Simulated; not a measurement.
# From PBEsol to G0W0: LuBrO (layers cut from the bulk crystal)

How far does one-shot GW move the PBEsol gap of LuBrO (layers cut from the bulk crystal)?

Program: an electronic-structure code. Level of theory: PBEsol, then G0W0 on it, plane waves, PAW. Results are calculated unless marked as measured.

This is a report of a sequence of runs, with most program output left out.

In doubt: one-shot GW on d or f shells is unsure (step 4), so the values of those runs are not to be relied on.

### Step 1. The structure

The cell holds 12 atoms: 4 Br, 4 Lu and 4 O. Its edges and angles: a = 3.765 Å, b = 3.765 Å, c = 54.900 Å, α = 90.0°, β = 90.0°, γ = 90.0°. It derives from LuBrO. Regions: layer 1, 6 atoms (2 Br, 2 Lu and 2 O); layer 2, 6 atoms (2 Br, 2 Lu and 2 O). Vacuum lies along c.

The start is a generated structure, not a measured one. At the settings of the band run the largest force is still 0.08 eV/Å. Spin-orbit coupling is left out unless a step names it. The Coulomb interaction is cut off across the vacuum.

The logs state that the PAW files were generated under PBE.

### Step 2. Relaxation

The structure is relaxed first.

This step: DFT, PBEsol-D3(BJ), plane waves, PAW; PAW set soft_1.

Input file input.yaml:

```yaml
crystal:
  lattice:
    - [3.7646, 0.0, 0.0]
    - [0.0, 3.7646, 0.0]
    - [0.0, 0.0, 54.9]
  atoms:
    - { symbol: Br, position: [0.5, 0.0, 0.3739748162] }
    - { symbol: Lu, position: [0.0, 0.5, 0.4037144443] }
    - { symbol: O, position: [0.5, 0.5, 0.4239162079] }
    - { symbol: O, position: [0.0, 0.0, 0.4239162079] }
    - { symbol: Lu, position: [0.5, 0.0, 0.4441179794] }
    - { symbol: Br, position: [0.0, 0.5, 0.4738576075] }
    - { symbol: Br, position: [0.5, 0.0, 0.5261423925] }
    - { symbol: Lu, position: [0.0, 0.5, 0.5558820206] }
    - { symbol: O, position: [0.5, 0.5, 0.5760837921] }
    - { symbol: O, position: [0.0, 0.0, 0.5760837921] }
    - { symbol: Lu, position: [0.5, 0.0, 0.5962855557] }
    - { symbol: Br, position: [0.0, 0.5, 0.6260251838] }
  periodic: [true, true, false]
kpoints:
  mp_grid: { grid: [6, 6, 1] }
hamiltonian:
  xc: pbesol
  dispersion: d3bj
  pseudopotentials: { kind: paw, paw: { folder: soft_1 }, xc_functional: pbe }
scf:
  occupations: { method: fermi_dirac, width: 0.02 }
relax:
  f_tol: 0.01
  max_steps: 100
  cell: {}
```

Command:

```
$ dft run input.yaml --threads 3 --pin off --max-ram 92160MiB --backend cuda --events-out ev --progress --plain --runs-dir out --devices 1 --max-vram 13GiB
```

Elapsed: 57 s, on 1 × NVIDIA H100 80GB HBM3 (shared by 6 runs) with 3 threads of AMD EPYC 7R13 (Zen 3), shared host; peak memory 1.1 GiB.

Step by step:

```tsv
step	energy less that of the first step (eV)	largest force component (eV/Å)	volume (Å³)
1	0.0000	0.3681	778.05
2	-0.1485	0.0824	749.35
3	-0.1522	0.0861	750.91
4	-0.1535	0.0274	752.91
5	-0.1536	0.0152	752.86
6	-0.1535	0.0001	753.08
7*	-0.1452	0.0010	753.08
8	-0.1455	0.0003	752.51
9*	-0.1452	0.0003	752.51
```

Relaxation steps marked * repeat the geometry before them on a plane-wave basis chosen anew for their cell, so energy and pressure can jump there.

The run keeps the 16 symmetry operations that it works with, so distortions that break them were not tested.

```tsv
cell as run	before	after	change
a (Å)	3.765	3.702	-1.7 %
b (Å)	3.765	3.702	-1.7 %
```

The atoms that moved most (Å, along periodic axes as changes of fractional coordinates times the final cell, across vacuum about the mean position):

```tsv
atom	dx	dy	dz	length
Lu8	0.000	0.000	-0.224	0.224
Lu5	0.000	0.000	0.224	0.224
O4	0.000	0.000	0.219	0.219
O3	0.000	0.000	0.219	0.219
O10	0.000	0.000	-0.219	0.219
O9	0.000	0.000	-0.219	0.219
Br1	0.000	0.000	0.219	0.219
Br12	0.000	0.000	-0.219	0.219
```

The program's warnings for this run: band table not solved further.

### Step 3. The PBEsol band structure

Levels along a band path and on the mesh show where this functional puts the band edges.

This step: DFT, PBEsol, plane waves, PAW; PAW set soft_1.

The cell differs from the one that the last finished run ended in (c 54.900 → 50.000 Å).

Input file input.yaml:

```yaml
crystal:
  lattice:
    - [3.7022757073, 0.0, 0.0]
    - [0.0, 3.7022757073, 0.0]
    - [0.0, 0.0, 50.0]
  atoms:
    - { symbol: Br, position: [0.5, 0.0, 0.3659952956] }
    - { symbol: Lu, position: [0.0, 0.5, 0.3985863962] }
    - { symbol: O, position: [0.5, 0.5, 0.4208346672] }
    - { symbol: O, position: [0.0, 0.0, 0.4208346672] }
    - { symbol: Lu, position: [0.5, 0.0, 0.4431254254] }
    - { symbol: Br, position: [0.0, 0.5, 0.4748682012] }
    - { symbol: Br, position: [0.5, 0.0, 0.5251317988] }
    - { symbol: Lu, position: [0.0, 0.5, 0.5568745746] }
    - { symbol: O, position: [0.5, 0.5, 0.5791653328] }
    - { symbol: O, position: [0.0, 0.0, 0.5791653328] }
    - { symbol: Lu, position: [0.5, 0.0, 0.6014136038] }
    - { symbol: Br, position: [0.0, 0.5, 0.6340047044] }
  periodic: [true, true, false]
kpoints:
  mp_grid: { grid: [6, 6, 1] }
  band_path:
    path: [[0, 0, 0], [0.5, 0, 0], [0.5, 0.5, 0], [0, 0.5, 0], [0, 0, 0]]
    npoints: 10
hamiltonian:
  xc: pbesol
  pseudopotentials: { kind: paw, paw: { folder: soft_1 }, xc_functional: pbe }
scf:
  occupations: { method: fermi_dirac, width: 0.02 }
  n_extra_bands: 8
output:
  eigenvalues: true
  forces: true
  stress: true
  write_density: true
  write_potential: true
  elf: true
  volumetric_format: npy
```

The job ended after 26 s (1 × NVIDIA H100 80GB HBM3 (shared by 6 runs) with 3 threads; peak memory 1.3 GiB).

This step gave:

```yaml
filled_bands: 76
gap: 4.149 eV
valence_top_at: Γ
conduction_bottom_at: Γ
least_direct_gap: 4.149 eV
cell_height: 50.00 Å
thickness_between_outer_atoms: 13.40 Å
ionisation_potential_top_face: 7.044 eV
electron_affinity_top_face: 2.895 eV
```

Over mesh and path the gap is 4.149 eV, direct, at k = Γ. The program's warnings for this run: xc potential rough in thin density.

Electronic bands along the path, in eV, zero at the top of the highest nominally filled band:

```tsv
point	band 73	band 74	band 75	band 76	band 77	band 78	band 79	band 80
Γ	-0.11	-0.11	0.00	0.00	4.15	4.38	4.52	4.65
halfway	-0.42	-0.24	-0.19	-0.13	5.27	5.45	5.57	5.61
X	-0.47	-0.47	-0.30	-0.30	5.55	5.55	5.74	5.74
halfway	-0.72	-0.72	-0.69	-0.69	5.04	5.04	5.24	5.24
S	-0.48	-0.48	-0.48	-0.48	4.86	4.86	4.90	4.90
halfway	-0.72	-0.72	-0.69	-0.69	5.04	5.04	5.24	5.24
Y	-0.47	-0.47	-0.30	-0.30	5.55	5.55	5.74	5.74
halfway	-0.42	-0.24	-0.19	-0.13	5.27	5.45	5.57	5.61
Γ	-0.11	-0.11	0.00	0.00	4.15	4.38	4.52	4.65
```

ELF in the ca plane at fractional y = 0.000, with atoms of Br and O and Lu within 0.2 Å of it. It is the smooth field of the valence electrons, not physical close to the nuclei.

Ten even steps from '0' (0.00) to '9' (0.88), each cell a mean:
```
97786100000000122210278778510000000000000000
78862100000003678752148885110000000000000000
34335651000027999985114423664100000000000000
00279984000159974897200038998300000000000000
00499896100179930498300059889400000000000000
00389995100169951698300059998400000000000000
12258873000048998996102226886200000000000000
67632320000015899973136753231000000000000000
88884100000001355531268887300000000000000000
85587200000000001100388468610000000000000000
```
Columns run along c (16.0 Å, from fractional 0.41 to 0.73 of the cell), rows up along a (3.7 Å). Atoms in or near the plane, at fractional coordinates: O at (0.42, 0.00), Lu at (0.44, 0.50), Br at (0.53, 0.50), O at (0.58, 0.00), Lu at (0.60, 0.50).

Valence density in the ca plane at fractional y = 0.000, with atoms of Br and O and Lu within 0.2 Å of it. It is the smooth field of the valence electrons, not physical close to the nuclei.

Values in e/Å³, 6 rows by 16 columns, each cell a mean:
```
 0  0  0  0  0  0  0  0  3  1  0  0  0  0  0  0
 0  0  0  0  0  1  1  0  0  2  1  0  0  1  1  0
 0  0  0  0  0  1  1  0  0 17  8  0  0  1  1  0
 0  0  0  0  0  1  1  0  0 11  5  0  0  1  1  0
 0  0  0  0  0  0  0  0  1  1  0  0  0  0  0  0
 0  0  0  0  0  0  0  0  4  1  0  0  0  0  0  0
```
Columns run along c (16.0 Å, from fractional 0.25 to 0.57 of the cell), rows up along a (3.7 Å). Atoms in or near the plane, at fractional coordinates: Br at (0.37, 0.50), O at (0.42, 0.00), Lu at (0.44, 0.50), Br at (0.53, 0.50).

### Step 4. One-shot GW

G0W0 replaces the xc potential by a self-energy built once from the orbitals of the start. Levels are corrected in the window of bands that the input names, at points of the mesh.

This step: G0W0 on PBEsol, plane waves, PAW; PAW set soft_1.

input.yaml, the sections that differ from step 3:

```yaml
kpoints:
  mp_grid: { grid: [6, 6, 1] }
scf:
  occupations: { method: fixed }
  convergence: { dr2_threshold: 1.0e-10 }
gw:
  n_empty_bands: 815
  ecut_chi: 65.0
  qp_bands: [v4, c4]
  qp_kpoints: band_edges
  screening: { model: contour_deformation }
# crystal, hamiltonian: as in step 3
# output: removed
```

It took 5.3 min on 1 × NVIDIA H100 80GB HBM3 (shared by 6 runs) with 3 threads; peak memory 4.7 GiB.

Numbers from this step:

```yaml
bands_summed: 891
plane_waves_in_the_screening_matrix: 861
q_points_in_the_mesh: 36
g0w0_gap_over_the_corrected_points: 6.082 eV
k_of_the_valence_top: 0, 0, 0
k_of_the_conduction_bottom: 0, 0, 0
starting_gap_on_the_mesh: 4.149 eV
z_at_the_valence_top: 0.7893
z_at_the_conduction_bottom: 0.8330
least_direct_g0w0_gap_over_the_corrected_points: 6.082 eV
```

Over 8 of 10 irreducible mesh points the G0W0 gap is 6.082 eV, direct, at k = Γ. The PBEsol gap of this run on the mesh is 4.149 eV. The two states that bound the G0W0 gap lie that far apart at the start, so the correction of the gap is 6.082 − 4.149 = +1.933 eV.

Labels follow the order of the start: v1 is the top filled band, c1 the lowest empty one; levels that stay degenerate share a row, the window can cut a multiplet, doubted levels are not marked in this list, bands outside the window were not corrected, and the list may be a part of the corrected levels. The levels before and after the correction (eV, zero at the valence-band top of each column):

```tsv
	conduction bottom	valence top
Kohn-Sham	4.15	0.00
G0W0	6.08	0.00
```

```tsv
	level	occupation	energy (eV)
Kohn-Sham	Γ v4-v3	2	-0.114
Kohn-Sham	Γ v2-v1	2	0.000
Kohn-Sham	Γ c1	0	4.149
Kohn-Sham	Γ c2	0	4.378
Kohn-Sham	Γ c3	0	4.518
Kohn-Sham	Γ c4	0	4.651
G0W0	Γ v4-v3	2	-0.182
G0W0	Γ v2-v1	2	0.000
G0W0	Γ c1	0	6.082
G0W0	Γ c2	0	6.343
G0W0	Γ c3	0	6.457
G0W0	Γ c4	0	6.581
```

The parts of the quasiparticle energy for the two states that bound the G0W0 gap, in eV on the run's own scale (QP = start + Σx + Σc − Vxc, with Σc at the quasiparticle energy):

```tsv
edge	k	band	start	Σx	Σc	Vxc	Z	QP
valence top	Γ	75	−7.044	−25.967	3.697	−21.306	0.789	−8.008
conduction bottom	Γ	77	−2.895	−6.790	−3.772	−11.531	0.833	−1.926
```

### Step 5. Spin-orbit coupling

This run has two-component orbitals with spin-orbit coupling.

This step: DFT, PBEsol with spin-orbit coupling, plane waves, PAW; PAW set soft_1.

input.yaml, as its differences from that of step 4:

```diff
@@ -21,13 +21,17 @@
   mp_grid: { grid: [6, 6, 1] }
+  band_path:
+    path: [[0.0, 0.0, 0.0], [0.5, 0.0, 0.0], [0.5, 0.5, 0.0], [0.0, 0.5, 0.0]]
+    npoints: 1
 hamiltonian:
   xc: pbesol
-  pseudopotentials: { kind: paw, paw: { folder: soft_1 }, xc_functional: pbe }
+  pseudopotentials: { kind: paw_fr, paw: { folder: soft_1 }, xc_functional: pbe }
 scf:
   occupations: { method: fixed }
-  convergence: { dr2_threshold: 1.0e-10 }
-gw:
-  n_empty_bands: 815
-  ecut_chi: 65.0
-  qp_bands: [v4, c4]
-  qp_kpoints: band_edges
-  screening: { model: contour_deformation }
+  n_extra_bands: 16
+magnetization:
+  noncollinear: true
+  spin_orbit: true
+output:
+  eigenvalues: true
+  forces: true
+  stress: true
```

It took 25 s on 1 × NVIDIA H100 80GB HBM3 (shared by 6 runs) with 3 threads; peak memory 1.5 GiB; 55 s of CPU time.

Numbers from this step:

| Item | Value |
| --- | --- |
| gap | 3.995 eV |
| valence top at | Γ |
| conduction bottom at | Γ |
| least direct gap | 3.995 eV |
| cell height | 50.00 Å |
| thickness between outer atoms | 13.40 Å |
| ionisation potential (top face) | 6.893 eV |
| electron affinity (top face) | 2.898 eV |

Over mesh and listed points the gap is 3.995 eV, direct, at k = Γ. PBEsol+SOC against PBEsol: 3.995 − 4.149 = −0.154 eV, with the same mesh, set of files (read in its fully relativistic form for the spin-orbit run) and cutoff, and both edges at the same k points. The spin-orbit run sees mesh and listed points alone, so its gap is an upper bound: the coupling can move an edge off these points, and the change over the zone, its sign included where it is small, is not known.

### Step 6. Side by side

Each gap is the least one over the points named; times are wall times on shared hosts, not benchmarks. A G0W0 time includes the run's own self-consistent start. Runs with listed points see these and the mesh alone, so an edge that moves elsewhere is missed. Rows marked * are further runs, not shown as steps, whose inputs differ from the G0W0 step on the same start in the columns given; solver thresholds can differ too.

```tsv
level	mesh	files, cutoff	bands summed, screening	points	gap (eV)	valence top	conduction bottom	least direct gap (eV)	time
PBEsol	6×6×1	soft_1 PAW, 420 eV	-	mesh and path	4.149	Γ	Γ	4.149	26 s
PBEsol+SOC	6×6×1	soft_1 PAW, 420 eV	-	mesh and listed points	3.995	Γ	Γ	3.995	25 s
G0W0@PBEsol*	6×6×1	soft_1 PAW, 420 eV	412, 36 eV	all 10 irreducible mesh points	6.166	Γ	Γ	6.166	3.3 min
G0W0@PBEsol	6×6×1	soft_1 PAW, 420 eV	891, 65 eV	8 of 10 irreducible mesh points	6.082	Γ	Γ	6.082	5.3 min
```

### Step 7. Summary of results

- PBEsol gap over mesh and path: 4.149 eV, direct, at k = Γ
- G0W0@PBEsol gap over 8 of 10 irreducible mesh points: 6.082 eV, direct, at k = Γ
- PBEsol+SOC gap over mesh and listed points: 3.995 eV
- GW settings: 6×6×1 mesh, 815 empty bands, screening to 65 eV, PAW set soft_1 files
- known limits: finite bands, screening cutoff and k mesh; no spin-orbit coupling in G0W0; screening cutoff under 40 eV in some runs

In words: Over 8 of 10 irreducible mesh points the G0W0 gap is 6.082 eV, direct, at k = Γ. The PBEsol gap of this run on the mesh is 4.149 eV. The two states that bound the G0W0 gap lie that far apart at the start, so the correction of the gap is 6.082 − 4.149 = +1.933 eV. The valence state moves by −8.008 − (−7.044) = −0.964 eV and the conduction state by −1.926 − (−2.895) = +0.969 eV, on the run's own scale; with 412 bands the edge states move by −0.910 and +1.106 eV, so the split between the edges depends on the bands and cutoff. Both edges that PBEsol shows over mesh and path lie at k points where levels were corrected. Levels at other points were not corrected, so a lower G0W0 gap elsewhere in the zone is not ruled out. From 412 bands and 36 eV to 891 bands and 65 eV the gap moves by 6.082 − 6.166 = −0.084 eV; bands and screening cutoff rise together, so their parts are not told apart. Two runs can't test a law of convergence, so the limit is not known. PBEsol+SOC against PBEsol: 3.995 − 4.149 = −0.154 eV, with the same mesh, set of files (read in its fully relativistic form for the spin-orbit run) and cutoff, and both edges at the same k points. The spin-orbit run sees mesh and listed points alone, so its gap is an upper bound: the coupling can move an edge off these points, and the change over the zone, its sign included where it is small, is not known. What spin-orbit coupling does to the G0W0 levels was not computed, so no sum with the G0W0 gap is formed. The G0W0 runs are scalar-relativistic. The cell holds Lu; where the f levels lie against the gap was not analysed here. No pair of G0W0 runs that differ in the mesh alone is shown (6×6×1 is a supercell whose nearest images lie 22 Å apart), so the error from the mesh is not known here. G0W0 is shown with one set of atomic data (soft_1 PAW), so the error from the files is not known here. A screening cutoff under 40 eV is crude: G0W0@PBEsol with 412 bands at 36 eV.

[Paths, hosts, dates, memory and timing lines, banners, echoed tables and standing remarks are left out of the program output.]

[Logs are printed without paths, hosts, clocks, repeated set-up lines and the standing remarks that a program may print on its own settings, such as how far it seeks lower states.]

[Runs of the session that timed out or met a known fault of the program may be left out.]

[Cells called generated may have been cut or substituted from an entry of the Crystallography Open Database or the Materials Project.]

[Hosts, paths, dates, database ids (printed as entryN), source tags and the programs' standing remarks are cut or masked in the printed files.]
